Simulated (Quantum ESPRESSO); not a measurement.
# AlAs (F-43m): phonons by level of theory, part 5 of 6

How much do the vibrations of AlAs (F-43m) move from one level of theory to another?

Quantum ESPRESSO 7.5; DFT LDA, scalar-relativistic, plane waves, PseudoDojo norm-conserving pseudopotentials.

So far, mean static dielectric tensor (ions relaxed, fixed cell): step 6 (zone-centre analysis) 11.4; step 11 (PBE PseudoDojo norm-conserving, cell volume +5.6 %, cutoff 84 Ry) 11.5; step 17 (PBE D3(BJ) GBRV ultrasoft, cell volume +2.5 %, cutoff 40 Ry) 11.3.

**21. Zone-centre response, Wu-Cohen GGA, GBRV ultrasoft**

Level of this step: DFT Wu-Cohen GGA, scalar-relativistic, plane waves, GBRV ultrasoft pseudopotentials (Quantum ESPRESSO).

It starts from a fresh copy of the ground state of step 20.

The input, ph.in:

```
phonons
&INPUTPH
  prefix = 'x'
  outdir = './tmp'
  fildyn = 'g.dyn'
  tr2_ph = 1.0d-18
  epsil  = .true.
/
0.000000000000 0.000000000000 0.000000000000
```

On the command line:

```sh
$ OMP_NUM_THREADS=1 mpirun -n 4 ph.x -nk 4 -in ph.in > ph.out
```

What it wrote:

```text
[banners, grids, parts of the stress and lines that vanish by symmetry left out]
[banner, memory and clock lines left out]
Program PHONON v.7.5

[...]
Exchange-correlation= WC
                           (   1   4  11   4   0   0   0)
[...]
kinetic-energy cut-off    =      40.0000  Ry
     charge density cut-off    =     240.0000  Ry
     convergence threshold     =      1.0E-18
[...]
Exchange-correlation= WC
                           (   1   4  11   4   0   0   0)
[...]
q = (   0.0000000   0.0000000   0.0000000 )
     25 Sym.Ops. (with q -> -q+G )
     G cutoff =  350.3264  (  19579 G-vectors)     FFT grid: ( 40, 40, 40)
     G cutoff =  233.5510  (  10657 G-vectors)  smooth grid: ( 32, 32, 32)
     number of k points=    72
[...]
Mode symmetry, T_d (-43m)  point group:
[...]
Dielectric constant
[...]
End of electric fields calculation
          Dielectric constant in cartesian axis
[...]
Ey  (       -0.00000        2.14825       -0.00000 )
      Ez  (       -0.00000       -0.00000        2.14825 )
           atom    2  As    Mean Z*:       -2.15362
      Ex  (       -2.15362       -0.00000       -0.00000 )
      Ey  (       -0.00000       -2.15362       -0.00000 )
      Ez  (       -0.00000       -0.00000       -2.15362 )
          Effective charges Sum: Mean:       -0.00537
[...]
Effective charges (d Force / dE) in cartesian axis with asr applied:
           atom    1  Al    Mean Z*:        2.15093
[...]
atom    2  As    Mean Z*:       -2.15093
[...]
q = (    0.000000000   0.000000000   0.000000000 )
[...]
freq (    1) =      -0.029838 [THz] =      -0.995274 [cm-1]
     freq (    2) =      -0.029838 [THz] =      -0.995274 [cm-1]
     freq (    3) =      -0.029838 [THz] =      -0.995274 [cm-1]
     freq (    4) =      10.606764 [THz] =     353.803557 [cm-1]
     freq (    5) =      10.606764 [THz] =     353.803557 [cm-1]
     freq (    6) =      10.606764 [THz] =     353.803557 [cm-1]
[...]
Mode symmetry, T_d (-43m)  point group:
     freq (   1-   3) =         -1.0  [cm-1]   --> T_2  G_15 P_4   I+R
     freq (   4-   6) =        353.8  [cm-1]   --> T_2  G_15 P_4   I+R
```

The job ended after 78 s (4 MPI ranks of Arm Neoverse N1, shared host).

Read from the output:

```yaml
miss_of_the_charge_sum_rule: 0.005370 e
largest_acoustic_frequency_at_the_zone_centre_before_the_sum_rule: -1 cm⁻¹
highest_optical_zone_centre_mode_no_lo_to_term: 353.8 cm⁻¹
lowest_optical_zone_centre_mode: 353.8 cm⁻¹
mean_high_frequency_dielectric_constant: 9.713
largest_born_charge_in_size_third_of_the_trace: 2.154 e
```

Born charge (rows field, columns displacement), before the sum rule (e), principal values of the symmetric part by kind of site:

```tsv
atom	atoms with these values	low	middle	high	mean
Al1	1	2.15	2.15	2.15	2.15
As2	1	-2.15	-2.15	-2.15	-2.15
```

In full for As2:

```
-2.15  0.00  0.00
 0.00 -2.15  0.00
 0.00  0.00 -2.15
```

The acoustic modes at Γ come out as far as 1.0 cm⁻¹ from zero, where they should vanish, a small numerical error; the Born charges miss their sum rule by 0.0054 e, which is good.

**22. Modes with the sum rule, Wu-Cohen GGA, GBRV ultrasoft**

The input, dynmat.in:

```
&INPUT
  fildyn = 'g.dyn'
  asr    = 'simple'
  fileig = 'dynmat.eig'
  lperm  = .true.
/
```

On the command line:

```sh
$ dynmat.x -in dynmat.in > dynmat.out
```

What it wrote:

```text
[banners, grids, parts of the stress and lines that vanish by symmetry left out]
[banner, memory and clock lines left out]
Program DYNMAT v.7.5

     Reading Dynamical Matrix from file g.dyn
     ...Force constants read
     ...epsilon and Z* read
     A direction for q was not specified:TO-LO splitting will be absent

     Polarizability (A^3 units)
     multiply by 0.256114 for Clausius-Mossotti correction
        31.783773    0.000000    0.000000
         0.000000   31.783773    0.000000
[...]
IR activities are in (D/A)^2/amu units

# mode   [cm-1]    [THz]      IR
    1     -0.00   -0.0000    0.0000
    2     -0.00   -0.0000    0.0000
    3     -0.00   -0.0000    0.0000
    4    353.81   10.6068    5.3807
    5    353.81   10.6068    5.3807
    6    353.81   10.6068    5.3807

Electronic dielectric permittivity tensor (relative, adimensional)
[...]
... with zone-center polar mode contributions
[...]
0.000000   11.713592    0.000000
         0.000000    0.000000   11.713592
```

Elapsed: 0.48 s, on 1 thread.

Read from the output:

```
mean static dielectric constant : 11.71
```

Unit eigenvectors of the mass-weighted matrix after the sum rule; no LO-TO term. Modes at Γ, with each element's share of the kinetic energy:

```tsv
mode	frequency (cm⁻¹)	symmetry	Al %	As %
1	0.0	acoustic	26	74
2	0.0	acoustic	26	74
3	0.0	acoustic	26	74
4	353.8	T2	74	26
5	353.8	T2	74	26
6	353.8	T2	74	26
```

With Wu-Cohen GGA and GBRV ultrasoft the highest optical mode lies at 354 cm⁻¹, -1.4 % from the first level, in a cell 3.1 % larger.

**23. Check by a frozen phonon, Wu-Cohen GGA, GBRV ultrasoft**

The atoms are moved along one mode, by 0.015 Å at most in any Cartesian component, and the restoring forces give its frequency without the response code: a check of the response kernel of this functional.

The input, frozen.in:

```
&CONTROL
  calculation = 'scf'
  prefix      = 'x'
  outdir      = './tmp'
  pseudo_dir  = './pseudo'
  tprnfor     = .true.
/
&SYSTEM
  ibrav       = 0
  nat         = 2
  ntyp        = 2
  ecutwfc     = 40.0
  ecutrho     = 240.0
  input_dft   = 'wc'
  occupations = 'fixed'
  nbnd        = 6
/
&ELECTRONS
  conv_thr         = 1.0d-11
  mixing_beta      = 0.7
  electron_maxstep = 100
/
ATOMIC_SPECIES
 Al     26.9815  Al.upf
 As     74.9216  As.upf
CELL_PARAMETERS angstrom
    -2.840513358    0.000000000    2.840513358
     0.000000000    2.840513358    2.840513358
    -2.840513358    2.840513358    0.000000000
ATOMIC_POSITIONS crystal
 Al    -0.002640368   0.002640368  -0.002640368
 As     0.250950889   0.249049111   0.250950889
K_POINTS automatic
 12 12 12 0 0 0
```

On the command line:

```sh
$ OMP_NUM_THREADS=1 mpirun -n 4 pw.x -nk 4 -in frozen.in > frozen.out
```

What it wrote:

```text
[banners, grids, parts of the stress and lines that vanish by symmetry left out]
[banner, memory and clock lines left out]
Program PWSCF v.7.5

[...]
Exchange-correlation= WC
                           (   1   4  11   4   0   0   0)
[...]
kinetic-energy cutoff     =      40.0000  Ry
     charge density cutoff     =     240.0000  Ry
     scf convergence threshold =      1.0E-11
[...]
Exchange-correlation= WC
                           (   1   4  11   4   0   0   0)
[...]
4 Sym. Ops. (no inversion) found
[...]
number of k points=   280
[...]
c_bands:  1 eigenvalues not converged
     c_bands:  1 eigenvalues not converged
     c_bands:  1 eigenvalues not converged
     c_bands:  1 eigenvalues not converged
[...]
End of self-consistent calculation
[...]
highest occupied, lowest unoccupied level (ev):     4.7255    5.9971
!    total energy              =     -46.86371659 Ry
[...]
convergence has been achieved in  10 iterations
[...]
atom    1 type  1   force =    -0.00724371    0.00000000   -0.00000000
     atom    2 type  2   force =     0.00724371   -0.00000000    0.00000000
     Total force =     0.010244     Total SCF correction =     0.000000

     XML data file, charge density, pseudopotentials, collected wavefunctions
```

Wall time 17 s (4 MPI ranks).

Read from the output:

| Property | Result |
| --- | --- |
| gap on the k-mesh | 1.272 eV |
| frequency from the forces | 353.7 cm⁻¹ |
| frequency from linear response | 353.8 cm⁻¹ |

The forces give 353.7 cm⁻¹ against 353.8 cm⁻¹ from linear response after the sum rule.

**24. Relaxing the cell and atoms, vdW-DF-cx, GBRV ultrasoft**

The potential files stay those of the level before; they were made for another functional, which input_dft overrides.

This step: DFT vdW-DF-cx, scalar-relativistic, plane waves, GBRV ultrasoft pseudopotentials (Quantum ESPRESSO 7.5).

The input, relax.in:

```
&CONTROL
  calculation   = 'vc-relax'
  prefix        = 'x'
  outdir        = './tmp'
  pseudo_dir    = './pseudo'
  tprnfor       = .true.
  tstress       = .true.
  forc_conv_thr = 2.0d-05
  etot_conv_thr = 1.0d-07
  nstep         = 40
/
&SYSTEM
  ibrav       = 0
  nat         = 2
  ntyp        = 2
  ecutwfc     = 48
  ecutrho     = 288.0
  input_dft   = 'vdw-df-cx'
  occupations = 'fixed'
  nbnd        = 6
/
&ELECTRONS
  conv_thr         = 1.0d-11
  mixing_beta      = 0.7
  electron_maxstep = 100
/
&IONS
/
&CELL
  press_conv_thr = 0.2
/
ATOMIC_SPECIES
 Al     26.9815  Al.upf
 As     74.9216  As.upf
CELL_PARAMETERS angstrom
    -2.812054437    0.000000000    2.812054437
     0.000000000    2.812054437    2.812054437
    -2.812054437    2.812054437    0.000000000
ATOMIC_POSITIONS crystal
 Al     0.000000000   0.000000000   0.000000000
 As     0.250000000   0.250000000   0.250000000
K_POINTS automatic
 10 10 10 0 0 0
```

On the command line:

```sh
$ OMP_NUM_THREADS=1 mpirun -n 4 pw.x -nk 4 -in relax.in > relax.out
```

What it wrote:

```text
[banners, grids, parts of the stress and lines that vanish by symmetry left out]
[banner, memory and clock lines left out]
Program PWSCF v.7.5

[...]
Exchange-correlation= VDW-DF-CX
                           (   1   4  27   0   1   0   0)
[...]
kinetic-energy cutoff     =      48.0000  Ry
     charge density cutoff     =     288.0000  Ry
     scf convergence threshold =      1.0E-11
[...]
energy convergence thresh.=      1.0E-07
     force convergence thresh. =      2.0E-05
     press convergence thresh. =      2.0E-01
     Exchange-correlation= VDW-DF-CX
                           (   1   4  27   0   1   0   0)
[...]
24 Sym. Ops. (no inversion) found
[...]
number of k points=    47
[...]
End of self-consistent calculation
[...]
highest occupied, lowest unoccupied level (ev):     4.9920    6.3578
[...]
charge density cutoff     =     288.0000  Ry
     scf convergence threshold =      1.0E-13
[...]
press convergence thresh. =      2.0E-01
     Exchange-correlation= VDW-DF-CX
                           (   1   4  27   0   1   0   0)
[...]
24 Sym. Ops. (no inversion) found
[...]
number of k points=    47
[...]
c_bands:  1 eigenvalues not converged
     c_bands:  1 eigenvalues not converged
[...]
End of self-consistent calculation
[...]
highest occupied, lowest unoccupied level (ev):     4.6594    6.0853
!    total energy              =     -46.77414166 Ry
[...]
convergence has been achieved in  12 iterations
[...]
atom    1 type  1   force =     0.00000000    0.00000000    0.00000000
     atom    2 type  2   force =     0.00000000    0.00000000    0.00000000
     Total force =     0.000000     Total SCF correction =     0.000000
[...]
total   stress  (Ry/bohr**3)                   (kbar)     P=       -0.03
[...]
XML data file, charge density, pseudopotentials, collected wavefunctions
```

Elapsed: 91 s, on 4 MPI ranks; 6 min of CPU time.

The steps of the relaxation:

```tsv
step	energy less that of the first step (eV)	largest force (eV/Å)	pressure (GPa)	volume (Å³)
1	0.0000	0.0000	2.70	44.47
2	-0.0082	0.0000	1.60	45.09
3	-0.0126	0.0000	0.46	45.77
4	-0.0130	0.0000	0.02	46.05
5	-0.0130	0.0000	0.00	46.06
6	-0.0131	0.0000	0.00	46.06
```

```tsv
conventional cell, symmetrised	before	after	change
a (Å)	5.624	5.690	+1.2 %
b (Å)	5.624	5.690	+1.2 %
c (Å)	5.624	5.690	+1.2 %
volume (Å³/atom)	22.24	23.03	+3.6 %
```

The relaxed structure:

```cif
data_structure
_symmetry_space_group_name_H-M 'P 1'
_symmetry_Int_Tables_number 1
_cell_length_a 4.0237
_cell_length_b 4.0237
_cell_length_c 4.0237
_cell_angle_alpha 60.000
_cell_angle_beta 60.000
_cell_angle_gamma 60.000
_cell_volume 46.06
loop_
_atom_site_label
_atom_site_type_symbol
_atom_site_fract_x
_atom_site_fract_y
_atom_site_fract_z
_atom_site_occupancy
Al1 Al 0.00000 0.00000 0.00000 1
As2 As 0.25000 0.25000 0.25000 1
```

Read from the output:

| Property | Result |
| --- | --- |
| volume per atom | 23.03 Å³ |
| pressure | -0.003000 GPa |
| gap on the k-mesh | 1.426 eV |

The volume changes by +3.6 % from the cell with which this run began.

**25. Self-consistent run for the response, vdW-DF-cx, GBRV ultrasoft**

The input, scf.in:

```
&CONTROL
  calculation = 'scf'
  prefix      = 'x'
  outdir      = './tmp'
  pseudo_dir  = './pseudo'
  tprnfor     = .true.
  tstress     = .true.
/
&SYSTEM
  ibrav       = 0
  nat         = 2
  ntyp        = 2
  ecutwfc     = 40.0
  ecutrho     = 240.0
  input_dft   = 'vdw-df-cx'
  occupations = 'fixed'
  nbnd        = 6
/
&ELECTRONS
  conv_thr         = 1.0d-12
  mixing_beta      = 0.7
  electron_maxstep = 100
/
ATOMIC_SPECIES
 Al     26.9815  Al.upf
 As     74.9216  As.upf
CELL_PARAMETERS angstrom
    -2.845185518    0.000000000    2.845185518
     0.000000000    2.845185518    2.845185518
    -2.845185518    2.845185518    0.000000000
ATOMIC_POSITIONS crystal
 Al     0.000000000   0.000000000   0.000000000
 As     0.250000000   0.250000000   0.250000000
K_POINTS automatic
 12 12 12 0 0 0
```

On the command line:

```sh
$ OMP_NUM_THREADS=1 mpirun -n 4 pw.x -nk 4 -in scf.in > scf.out
```

What it wrote:

```text
[banners, grids, parts of the stress and lines that vanish by symmetry left out]
[banner, memory and clock lines left out]
Program PWSCF v.7.5

[...]
Exchange-correlation= VDW-DF-CX
                           (   1   4  27   0   1   0   0)
[...]
kinetic-energy cutoff     =      40.0000  Ry
     charge density cutoff     =     240.0000  Ry
     scf convergence threshold =      1.0E-12
[...]
Exchange-correlation= VDW-DF-CX
                           (   1   4  27   0   1   0   0)
[...]
24 Sym. Ops. (no inversion) found
[...]
number of k points=    72
[...]
c_bands:  1 eigenvalues not converged
[...]
c_bands:  1 eigenvalues not converged
[...]
End of self-consistent calculation
[...]
highest occupied, lowest unoccupied level (ev):     4.6594    6.0856
!    total energy              =     -46.77408968 Ry
[...]
convergence has been achieved in  12 iterations
[...]
atom    1 type  1   force =    -0.00000000    0.00000000   -0.00000000
     atom    2 type  2   force =     0.00000000   -0.00000000   -0.00000000
     Total force =     0.000000     Total SCF correction =     0.000000
[...]
total   stress  (Ry/bohr**3)                   (kbar)     P=       -0.09
[...]
XML data file, charge density, pseudopotentials, collected wavefunctions
```

The job ended after 40 s (4 MPI ranks).

This step gave:

```
pressure : -0.009 GPa
```

**26. Linear response at Γ, vdW-DF-cx, GBRV ultrasoft**

It starts from a fresh copy of the ground state of step 25.

ph.in is that of step 21.

On the command line:

```sh
$ OMP_NUM_THREADS=1 mpirun -n 4 ph.x -nk 4 -in ph.in > ph.out
```

What it wrote:

```text
[banners, grids, parts of the stress and lines that vanish by symmetry left out]
[banner, memory and clock lines left out]
Program PHONON v.7.5

[...]
Exchange-correlation= VDW-DF-CX
                           (   1   4  27   0   1   0   0)
[...]
kinetic-energy cut-off    =      40.0000  Ry
     charge density cut-off    =     240.0000  Ry
     convergence threshold     =      1.0E-18
[...]
Exchange-correlation= VDW-DF-CX
                           (   1   4  27   0   1   0   0)
[...]
q = (   0.0000000   0.0000000   0.0000000 )
     25 Sym.Ops. (with q -> -q+G )
     G cutoff =  351.4798  (  19579 G-vectors)     FFT grid: ( 40, 40, 40)
     G cutoff =  234.3199  (  10777 G-vectors)  smooth grid: ( 32, 32, 32)
     number of k points=    72
[...]
Mode symmetry, T_d (-43m)  point group:
[...]
Dielectric constant
[...]
End of electric fields calculation
          Dielectric constant in cartesian axis
[...]
Ey  (        0.00000        2.15353       -0.00000 )
      Ez  (       -0.00000       -0.00000        2.15353 )
           atom    2  As    Mean Z*:       -2.15846
      Ex  (       -2.15846       -0.00000       -0.00000 )
      Ey  (       -0.00000       -2.15846        0.00000 )
      Ez  (       -0.00000        0.00000       -2.15846 )
          Effective charges Sum: Mean:       -0.00494
[...]
Effective charges (d Force / dE) in cartesian axis with asr applied:
           atom    1  Al    Mean Z*:        2.15600
[...]
atom    2  As    Mean Z*:       -2.15600
[...]
q = (    0.000000000   0.000000000   0.000000000 )
[...]
freq (    1) =       0.788506 [THz] =      26.301734 [cm-1]
     freq (    2) =       0.788506 [THz] =      26.301734 [cm-1]
     freq (    3) =       0.788506 [THz] =      26.301734 [cm-1]
     freq (    4) =      10.623834 [THz] =     354.372956 [cm-1]
     freq (    5) =      10.623834 [THz] =     354.372956 [cm-1]
     freq (    6) =      10.623834 [THz] =     354.372956 [cm-1]
[...]
Mode symmetry, T_d (-43m)  point group:
     freq (   1-   3) =         26.3  [cm-1]   --> T_2  G_15 P_4   I+R
     freq (   4-   6) =        354.4  [cm-1]   --> T_2  G_15 P_4   I+R
```

The job ended after 2.7 min (4 MPI ranks; 11 min of CPU time).

Numbers from this step:

```yaml
miss_of_the_charge_sum_rule: 0.004930 e
largest_acoustic_frequency_at_the_zone_centre_before_the_sum_rule: 26.3 cm⁻¹
highest_optical_zone_centre_mode_no_lo_to_term: 354.4 cm⁻¹
lowest_optical_zone_centre_mode: 354.4 cm⁻¹
mean_high_frequency_dielectric_constant: 9.540
largest_born_charge_in_size_third_of_the_trace: 2.159 e
```

Born charge (rows field, columns displacement), before the sum rule (e), principal values of the symmetric part by kind of site:

```tsv
atom	atoms with these values	low	middle	high	mean
Al1	1	2.15	2.15	2.15	2.15
As2	1	-2.16	-2.16	-2.16	-2.16
```

In full for Al1:

```
2.15 0.00 0.00
0.00 2.15 0.00
0.00 0.00 2.15
```

The acoustic modes at Γ come out as far as 26.3 cm⁻¹ from zero, where they should vanish, a sizeable error of basis and grid or of the response kernel of this functional; the Born charges miss their sum rule by 0.0049 e, which is good.

**27. Modes with the sum rule, vdW-DF-cx, GBRV ultrasoft**

dynmat.in is that of step 22.

On the command line:

```sh
$ dynmat.x -in dynmat.in > dynmat.out
```

What it wrote:

```text
[banners, grids, parts of the stress and lines that vanish by symmetry left out]
[banner, memory and clock lines left out]
Program DYNMAT v.7.5

     Reading Dynamical Matrix from file g.dyn
     ...Force constants read
     ...epsilon and Z* read
     A direction for q was not specified:TO-LO splitting will be absent

     Polarizability (A^3 units)
     multiply by 0.259972 for Clausius-Mossotti correction
        31.303588    0.000000   -0.000000
         0.000000   31.303588    0.000000
[...]
IR activities are in (D/A)^2/amu units

# mode   [cm-1]    [THz]      IR
    1     -0.00   -0.0000    0.0000
    2     -0.00   -0.0000    0.0000
    3     -0.00   -0.0000    0.0000
    4    353.76   10.6056    5.4060
    5    353.76   10.6056    5.4060
    6    353.76   10.6056    5.4060

Electronic dielectric permittivity tensor (relative, adimensional)
[...]
... with zone-center polar mode contributions
[...]
0.000000   11.539748    0.000000
         0.000000    0.000000   11.539748
```

Wall time 0.47 s (1 thread).

Numbers from this step:

- highest optical zone-centre mode (no LO-TO term): 353.8 cm⁻¹
- lowest optical zone-centre mode: 353.8 cm⁻¹
- mean static dielectric constant: 11.54

Unit eigenvectors of the mass-weighted matrix after the sum rule; no LO-TO term. The modes at Γ (shares of kinetic energy by element, %):

```tsv
mode	frequency (cm⁻¹)	symmetry	Al %	As %
1	0.0	acoustic	26	74
2	0.0	acoustic	26	74
3	0.0	acoustic	26	74
4	353.8	T2	74	26
5	353.8	T2	74	26
6	353.8	T2	74	26
```

With vdW-DF-cx and GBRV ultrasoft the highest optical mode lies at 354 cm⁻¹, -1.4 % from the first level, in a cell 3.6 % larger.

[end of part 5 of 6]

[Host names and launcher messages were left out of these logs when they were recorded.]

[Logs are printed without paths, hosts, clocks, repeated set-up lines and the standing remarks that a program may print on its own settings, such as how far it seeks lower states.]

[Hosts, paths, dates, database ids (printed as entryN), source tags and the programs' standing remarks are cut or masked in the printed files.]
